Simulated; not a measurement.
**AlH3 (R-3c):Te_H, thermodynamic levels from a 64-atom cell**

Charge states of Te_H in AlH3 (R-3c), set against the band edges. Model: a cell of 64 host atoms with 1 H taken out and 1 Te put in.

Calculated with an electronic-structure code; place-levels on r2SCAN runs: charge-transition levels and formation energies with image-charge correction and potential alignment at the atomic sites; PAW set soft_1.

### 1. Starting point

The cell holds 64 atoms: 16 Al, 47 H and 1 Te. Cell: a = 9.361 Å, b = 9.361 Å, c = 9.361 Å, α = 56.5°, β = 56.5°, γ = 56.5°. It derives from AlH3 (space group R-3c). Nearest the centre at fractional (0.375, 0.561, 0.689): Te28 at 0.00 Å, Al25 at 1.71 Å, Al58 at 1.71 Å, H13 at 2.41 Å, H29 at 2.41 Å, H23 at 2.41 Å, H31 at 2.41 Å, H32 at 2.42 Å.

The host's dielectric constants go in as inputs: (5.03, 5.03, 5.22) for the electrons alone, (11.55, 11.55, 14.49) with the ions, computed on the host (DFPT, PBEsol, on the LDA cell), and a cell off the functional's own equilibrium shifts the ionic part.

The cell's shortest repeat is 8.9 Å.

### 2. The runs of each charge state

A transition level is the Fermi level at which two charge states cost the same, so each charge needs its own total energy, at its own relaxed structure.

Random displacements of about 0.05 Å break the site symmetry at the start, so that the relaxation can reach a distorted minimum if there is one. Forces are taken at the zone centre alone. The cell holds 1 electron more than the neutral one, with a uniform background that keeps it neutral on the whole.

The sampling was tested on the host first: at the k-points planned (1x1x1 Gamma-centred) its energy lies 0.024 eV an atom from the dense-mesh value, so the final energies take a denser sampling.

One state's input; the others differ in charge, spin, start and seed, and in occupations where the table says so.

qm1.relax_smeared/input.yaml

```yaml
crystal:
  lattice:
    - [4.43078852, 2.55811698, 7.83939977]
    - [-4.43078852, 2.55811698, 7.83939977]
    - [0.0, -5.11623385, 7.8393998]
  atoms:
    - { symbol: Al, position: [0.25, 0.25, 0.25] }
    - { symbol: Al, position: [0.0, 0.0, 0.0] }
    - { symbol: H, position: [0.18873475, 0.375, 0.06126525] }
[... 5 atom lines left out ...]
    - { symbol: Al, position: [0.25, 0.25, 0.75] }
[... 3 atom lines left out ...]
    - { symbol: H, position: [0.43873475, 0.31126525, 0.625] }
    - { symbol: H, position: [0.125, 0.43873475, 0.81126525] }
[... 3 atom lines left out ...]
    - { symbol: Al, position: [0.0, 0.5, 0.0] }
[... 4 atom lines left out ...]
    - { symbol: H, position: [0.31126525, 0.625, 0.43873475] }
[... 1 atom line left out ...]
    - { symbol: Al, position: [0.25, 0.75, 0.75] }
[... 1 atom line left out ...]
    - { symbol: H, position: [0.18873475, 0.875, 0.56126525] }
    - { symbol: Te, position: [0.375, 0.56126525, 0.68873475] }
    - { symbol: H, position: [0.43873475, 0.81126525, 0.625] }
    - { symbol: H, position: [0.125, 0.93873475, 0.81126525] }
    - { symbol: H, position: [0.31126525, 0.625, 0.93873475] }
    - { symbol: H, position: [0.06126525, 0.68873475, 0.875] }
[... 8 atom lines left out ...]
    - { symbol: Al, position: [0.75, 0.25, 0.75] }
[... 1 atom line left out ...]
    - { symbol: H, position: [0.68873475, 0.375, 0.56126525] }
[... 2 atom lines left out ...]
    - { symbol: H, position: [0.625, 0.43873475, 0.81126525] }
[... 1 atom line left out ...]
    - { symbol: H, position: [0.56126525, 0.18873475, 0.875] }
[... 1 atom line left out ...]
    - { symbol: Al, position: [0.5, 0.5, 0.0] }
[... 5 atom lines left out ...]
    - { symbol: H, position: [0.56126525, 0.68873475, 0.375] }
[... 1 atom line left out ...]
    - { symbol: Al, position: [0.5, 0.5, 0.5] }
[... 5 atom lines left out ...]
    - { symbol: H, position: [0.56126525, 0.68873475, 0.875] }
  host:
    repeats: [2, 2, 2]
    atoms:
      - { symbol: Al, position: [0.5, 0.5, 0.5] }
      - { symbol: Al, position: [0.0, 0.0, 0.0] }
      # ... 6 more atoms of the perfect host
total_charge: -1
basis:
  ecutwfc: 500
  xc_grid: 2
hamiltonian:
  xc: r2scan
  pseudopotentials: { kind: paw, paw: { folder: soft_1 } }
kpoints:
  mp_grid: { grid: [1, 1, 1] }
scf:
  occupations: { method: fermi_dirac, width: 0.01 }
  max_iter: 80
output:
  forces: true
  charged_corrections:
    epsilon: [5.03, 5.03, 5.22]
    static_epsilon: [11.55, 11.55, 14.49]
    defect_position: [0.375, 0.561265, 0.688735]
relax:
  f_tol: 0.01
  max_steps: 80
  random_displacement: { amplitude: 0.05, seed: 8024 }
checkpoint:
  write: "../qm1.relax_smeared.run"
  compress: false
  write_wavefunctions: true
  write_every: 100000
```

Command:

```
$ dft run input.yaml --threads 4 --pin off --max-ram 7536MiB --backend cpu --events-out ev --progress --plain --runs-dir out
```

The relaxed structure is kept and the sampling changed to a 2×2×2 shifted mesh.

The run of this state that the levels use, under r2SCAN:

qm1.point/input.yaml

```yaml
crystal:
  checkpoint: "../qm1.relax_smeared.run"
  host: checkpoint
total_charge: -1
basis:
  ecutwfc: 500
  xc_grid: 2
hamiltonian:
  xc: r2scan
  pseudopotentials: { kind: paw, paw: { folder: soft_1 } }
kpoints:
  mp_grid: { grid: [2, 2, 2], shift: [0.5, 0.5, 0.5] }
scf:
  occupations: { method: fermi_dirac, width: 0.01 }
  max_iter: 80
output:
  forces: true
  eigenvalues: true
  charged_corrections:
    epsilon: [5.03, 5.03, 5.22]
    static_epsilon: [11.55, 11.55, 14.49]
    defect_position: [0.375, 0.561265, 0.688735]
  eigenstates: { localisation: true }
  populations: true
  band_densities: [{ bands: [v1, v1] }, { bands: [c1, c1] }]
  write_density: true
  write_potential: true
  volumetric_format: npy
  elf: true
checkpoint:
  read: "../qm1.relax_smeared.run"
  write: "../qm1.point.run"
  compress: false
  write_wavefunctions: false
  write_every: 100000
```

Relaxations under r2SCAN at the zone centre alone; times on 4 threads of Arm Neoverse V2, shared host:

| charge | moment (μB) | occupations | outcome | steps | largest displacement against the far atoms (Å) | time |
| --- | --- | --- | --- | --- | --- | --- |
| −1 | 0 | fermi-dirac | converged | 13 | 0.68 | 48 s |
| 0 | 1 | fermi-dirac | converged | 10 | 0.73 | 95 s |

Single points under r2SCAN at a 2×2×2 shifted mesh; times on 4 threads of Arm Neoverse V2, shared host:

| charge | moment (μB) | occupations | outcome | time |
| --- | --- | --- | --- | --- |
| −1 | 0 | fermi-dirac | converged | 25 s |
| 0 | 1 | fermi-dirac | converged | 77 s |

Distances (Å) from Te28 to the nearest atoms after relaxation with r2SCAN:

| charge | moment (μB) | 1. | 2. | 3. | 4. | 5. | 6. |
| --- | --- | --- | --- | --- | --- | --- | --- |
| −1 | 0 | Al 2.44 | Al 2.44 | H 2.57 | H 2.57 | H 2.72 | H 2.73 |
| 0 | 1 | Al 2.45 | Al 2.46 | H 2.47 | H 2.47 | H 2.54 | H 2.54 |

### 3. Placing the levels, r2SCAN

A charged cell interacts with its images and the background, and its potential has another zero than the host's. place-levels removes the first by a point-charge model, screened by the static dielectric constant since the ions have relaxed around the charge, and the second by comparing potentials at atoms far from the defect.

The host is a run of the defect-free crystal in the same cutoffs, grids and k-points, so that basis and sampling errors cancel in part in the differences. The host is run in a cell of 8 atoms on a matching mesh. Its band edges are searched through the zone by a band path, so the gap is smaller than, or equal to, that on the mesh. Chemical potentials are energies per atom of H (H2 molecule) and Te (trigonal tellurium), run with the same functional and cutoff.

levels.point.yaml

```yaml
host:
  run: host.point.run
states: [qm1.point.run, q0_M1.point.run]
geometry_from:
  qm1.point.run: qm1.relax_smeared.run
  q0_M1.point.run: q0_M1.relax_smeared.run
  host.point.run: host.relax.run
chemical_potentials:
  H:
    energy: -15.945394
    dataset: "<sha256 of the dataset>"
  Te:
    energy: -6994.903559
    dataset: <sha256 of the dataset>
epsilon: [5.03, 5.03, 5.22]
static_epsilon: [11.55, 11.55, 14.49]
vertical:
  - { from: qm1.point.run, to: qm1.point_neutral.run }
```

Command:

```
$ dft place-levels levels.point.yaml -- --threads 4 --pin off --max-ram 7536MiB
```

Numbers of over 12 decimals in the logs are rounded to 6 here.

The log of the run:

```text
[... repeated set-up lines and file paths are left out, and long positions are rounded to six places ...]
(0/-1) 2.615 eV above the valence edge, 0.430 eV under the conduction edge
formation energy of charge 0: +4.888 eV with the Fermi level at the valence edge
formation energy of charge -1: +7.503 eV with the Fermi level at the valence edge
vertical -1 to 0: no energy, since no alignment is typed
  the change from vertical[0].from (qm1.point.run) to vertical[0].to (qm1.point_neutral.run): by its potential at epsilon [5.03, 5.03, 5.22] it stands at 0.374 0.467 0.784, with an rms radius of about 1.8 Å (1.4 0.8 0.8 Å across the planes of the cell's [...]
  edges by r2scan, gap 3.045 eV; the host is sampled to repeats of 17.72 Å
  the defect's cells are sampled to repeats of 17.72 Å, like sampling
  charge 0: +0.000 eV for its dipole among its images, +0.000 omitted
  charge -1: -16386.9908 eV with its correction of -0.598 eV, at epsilon [11.55, 11.55, 14.49], aligned at sites: +0.8037 eV, mean over 4 atomic sites at or beyond 4.43 Å from the defect at [0.3750, 0.5613, 0.6887], with +0.000000 for the charge's moments and [...]
  of states[1] (q0_M1.point.run): its alignment with the host at atomic sites is doubtful: the cell is too small to show whether the defect's potential has decayed: take a larger one; [...]
  of states[0] (qm1.point.run): it parts from the run at its places by a charge that spreads by about 1.4 Å along one vector (1.3 Å or more is wide), by its potential at epsilon [5.03, 5.03, 5.22], taken for that of held ions (one typed too small widens it), [...]
  of vertical[0].from (qm1.point.run): its sublattices stand up to 0.0399 Å off the host's, which by the two runs' forces adds about +0.04 eV to its energy against the host's, and moves the band edges: relax the crystal first, and build the cells on it; [...]
  of vertical[0].to (qm1.point_neutral.run): stability_check_not_made
```

The job ended after 0.18 s (4 threads of Arm Neoverse V2, shared host).

Levels between the charges placed, in eV above the valence top:

|  | gap (eV) | (0/−1) |
| --- | --- | --- |
| r2SCAN | 3.05 | 2.62 |

Corrections by state:

| charge | moment (μB) | image terms and alignment (eV) | band filling (eV) | ε used | over the lowest of its charge, as the program ranks them, band filling apart (eV) |
| --- | --- | --- | --- | --- | --- |
| 0 | 1.0 | 0.000 | - | - | 0.000 |
| −1 | 0.0 | -0.598 | - | principal values (11.55, 11.55, 14.49) | 0.000 |

The charged structures listed were also run neutral, and place-levels reads from each pair, by the potential or the spins, how wide the charge is by which they differ; that can be the carrier of either run.

| charge | rms radius (Å) | spread where it is widest against the cell (Å) | wide from (Å) | reading |
| --- | --- | --- | --- | --- |
| −1 | 1.8 | 1.44 | 1.26 | wide |

The neutral runs of these pairs need not share the spin of the lowest neutral state, and very wide values only mean spread over the cell.

From the program's caveats on the states, each cut to its opening words:

- charge 0 (1 μB), −1: its alignment with the host at atomic sites is doubtful: the cell is too small to show whether the defect's potential has decayed: take a larger one
- charge 0 (1 μB), −1: its alignment with the host at atomic sites is doubtful: the bonds of the host's hydrogens, which are not read, differ in the charged cell from the host's by [...]
- charge 0 (1 μB): its sublattices stand up to 0.0582 Å off the host's, which by the two runs' forces adds about +0.07 eV to its energy against the host's, and moves the band [...]
- charge 0 (1 μB): flagged: stability check not made
- charge −1: it parts from the run at its places by a charge that spreads by about 1.4 Å along one vector (1.3 Å or more is wide), by its potential at epsilon [5.03, 5.03, [...]
- charge −1: the host's ions (past the first shell or, of a walk that freed a part, those that it held) aren't shown at rest: they stand up to 0.468 Å off their sites, 2.89 [...]
- charge −1: its sublattices stand up to 0.0399 Å off the host's, which by the two runs' forces adds about +0.04 eV to its energy against the host's, and moves the band [...]

The host's formation energy from the elements is -0.067 eV per atom; it sets how far the chemical potentials can move.

Limit set by the element alone; other compounds of these elements are not counted. Chemical potentials from the elements' reference states: Al 0.00 eV, H -0.09 eV, Te 0.00 eV. Formation energies (Al-rich), with the Fermi level at the valence top and at the conduction bottom (gap 3.05 eV):

| charge | at valence top (eV) | at conduction bottom (eV) | correction included (eV) |
| --- | --- | --- | --- |
| 0 | 4.80 | 4.80 | 0.00 |
| −1 | 7.41 | 4.37 | -0.60 |

```json
{"Fermi level (eV)": "0.00", "lowest formation energy (eV)": "4.80"}
{"Fermi level (eV)": "0.28", "lowest formation energy (eV)": "4.80"}
{"Fermi level (eV)": "0.55", "lowest formation energy (eV)": "4.80"}
{"Fermi level (eV)": "0.83", "lowest formation energy (eV)": "4.80"}
{"Fermi level (eV)": "1.11", "lowest formation energy (eV)": "4.80"}
{"Fermi level (eV)": "1.38", "lowest formation energy (eV)": "4.80"}
{"Fermi level (eV)": "1.66", "lowest formation energy (eV)": "4.80"}
{"Fermi level (eV)": "1.94", "lowest formation energy (eV)": "4.80"}
{"Fermi level (eV)": "2.22", "lowest formation energy (eV)": "4.80"}
{"Fermi level (eV)": "2.49", "lowest formation energy (eV)": "4.80"}
{"Fermi level (eV)": "2.77", "lowest formation energy (eV)": "4.64"}
{"Fermi level (eV)": "3.05", "lowest formation energy (eV)": "4.37"}
```

Limit set by the element alone; other compounds of these elements are not counted. Chemical potentials from the elements' reference states: H 0.00 eV, Al -0.27 eV, Te 0.00 eV. Formation energies (H-rich), with the Fermi level at the valence top and at the conduction bottom (gap 3.05 eV):

| charge | at valence top (eV) | at conduction bottom (eV) | correction included (eV) |
| --- | --- | --- | --- |
| 0 | 4.89 | 4.89 | 0.00 |
| −1 | 7.50 | 4.46 | -0.60 |

(Fermi level (eV), lowest formation energy (eV)): (0.00, 4.89), (0.28, 4.89), (0.55, 4.89), (0.83, 4.89), (1.11, 4.89), (1.38, 4.89), (1.66, 4.89), (1.94, 4.89), (2.22, 4.89), (2.49, 4.89), (2.77, 4.73), (3.05, 4.46)

### 4. The same at the relaxations' own k-points

The relaxations' own energies give the levels at their sampling, for comparison.

levels.relax_mesh.yaml

```yaml
host:
  run: host.relax.run
states: [qm1.relax_smeared.run, q0_M1.relax_smeared.run]
chemical_potentials:
  H:
    energy: -15.945394
    dataset: "<sha256 of the dataset>"
  Te:
    energy: -6994.903559
    dataset: <sha256 of the dataset>
```

Command:

```
$ dft place-levels levels.relax_mesh.yaml -- --threads 4 --pin off --max-ram 7536MiB
```

The log of the run:

```text
(0/-1) 2.217 eV above the valence edge, 0.810 eV under the conduction edge
formation energy of charge 0: +3.652 eV with the Fermi level at the valence edge
formation energy of charge -1: +5.868 eV with the Fermi level at the valence edge
  edges by r2scan, gap 3.026 eV; the host is sampled to repeats of 8.86 Å
[... the lines on each state left out ...]
```

Elapsed: 0.07 s, on 4 threads.

Levels between neighbouring charges, in eV above the valence top:

|  | gap (eV) | (0/−1) |
| --- | --- | --- |
| the zone centre alone | 3.03 | 2.22 |
| a 2×2×2 shifted mesh | 3.05 | 2.62 |

Going from the zone centre alone to a 2×2×2 shifted mesh moves the levels that carry no band-filling term by up to 0.40 eV and formation energies against the elements by up to 1.63 eV.

### 5. What came out

```json
{"gap of the host": "3.05 eV (r2SCAN)", "level (0/minus 1)": "2.62 eV above the valence top", "lowest of the charges placed, just above the valence top (0.02 eV)": "0", "lowest of the charges placed, just below the conduction bottom (0.02 eV)": "−1", "lowest formation energy at mid-gap of the charges run, Al-rich": "4.80 eV", "lowest formation energy at mid-gap of the charges run, H-rich": "4.89 eV"}
```

What this shows: Of the charges placed (−1 and 0), the lowest changes at 2.62 eV (0/−1) above the valence top, in a gap of 3.05 eV. (0/−1) lies nearer to a band edge than the share of the finite-size correction in it (0.60 eV), and that correction holds for a localised charge alone. Charges above 0 and below −1 were not placed, so these runs say nothing of levels that involve them. States placed: 0 at 1 μB; −1 at 0 μB. Other spin states or structures, where not listed, weren't placed. Te is taken at its element; compounds, which aren't counted here, bound the chemical potentials and would shift these formation energies. Going from the zone centre alone to a 2×2×2 shifted mesh moves the levels that carry no band-filling term by up to 0.40 eV and formation energies against the elements by up to 1.63 eV. The program doubts the alignment of potentials for at least one state, a sign that the cell is small. What this leaves open: the images are only 8.9 Å apart; r2SCAN makes the gap too small and tends to spread out bound carriers; spin–orbit coupling, which can matter with heavy atoms, is left out; force components of up to 0.39 eV/Å remain in a run at the final settings.

[Logs are printed without paths, hosts, clocks, repeated set-up lines and the standing remarks that a program may print on its own settings, such as how far it seeks lower states.]

[Hosts, paths, dates, database ids (printed as entryN), source tags and the programs' standing remarks are cut or masked in the printed files.]

[Where a table of states has a column of steps, it counts the stored structures, which are thinned; the runs took as many ionic steps or more.]

[A defect's name tells the site on which it was built; relaxed atoms can leave that site.]

[For some hosts the program warned that the k-mesh of the response run may be too coarse for force constants and the static dielectric constant; such warnings are not shown here.]
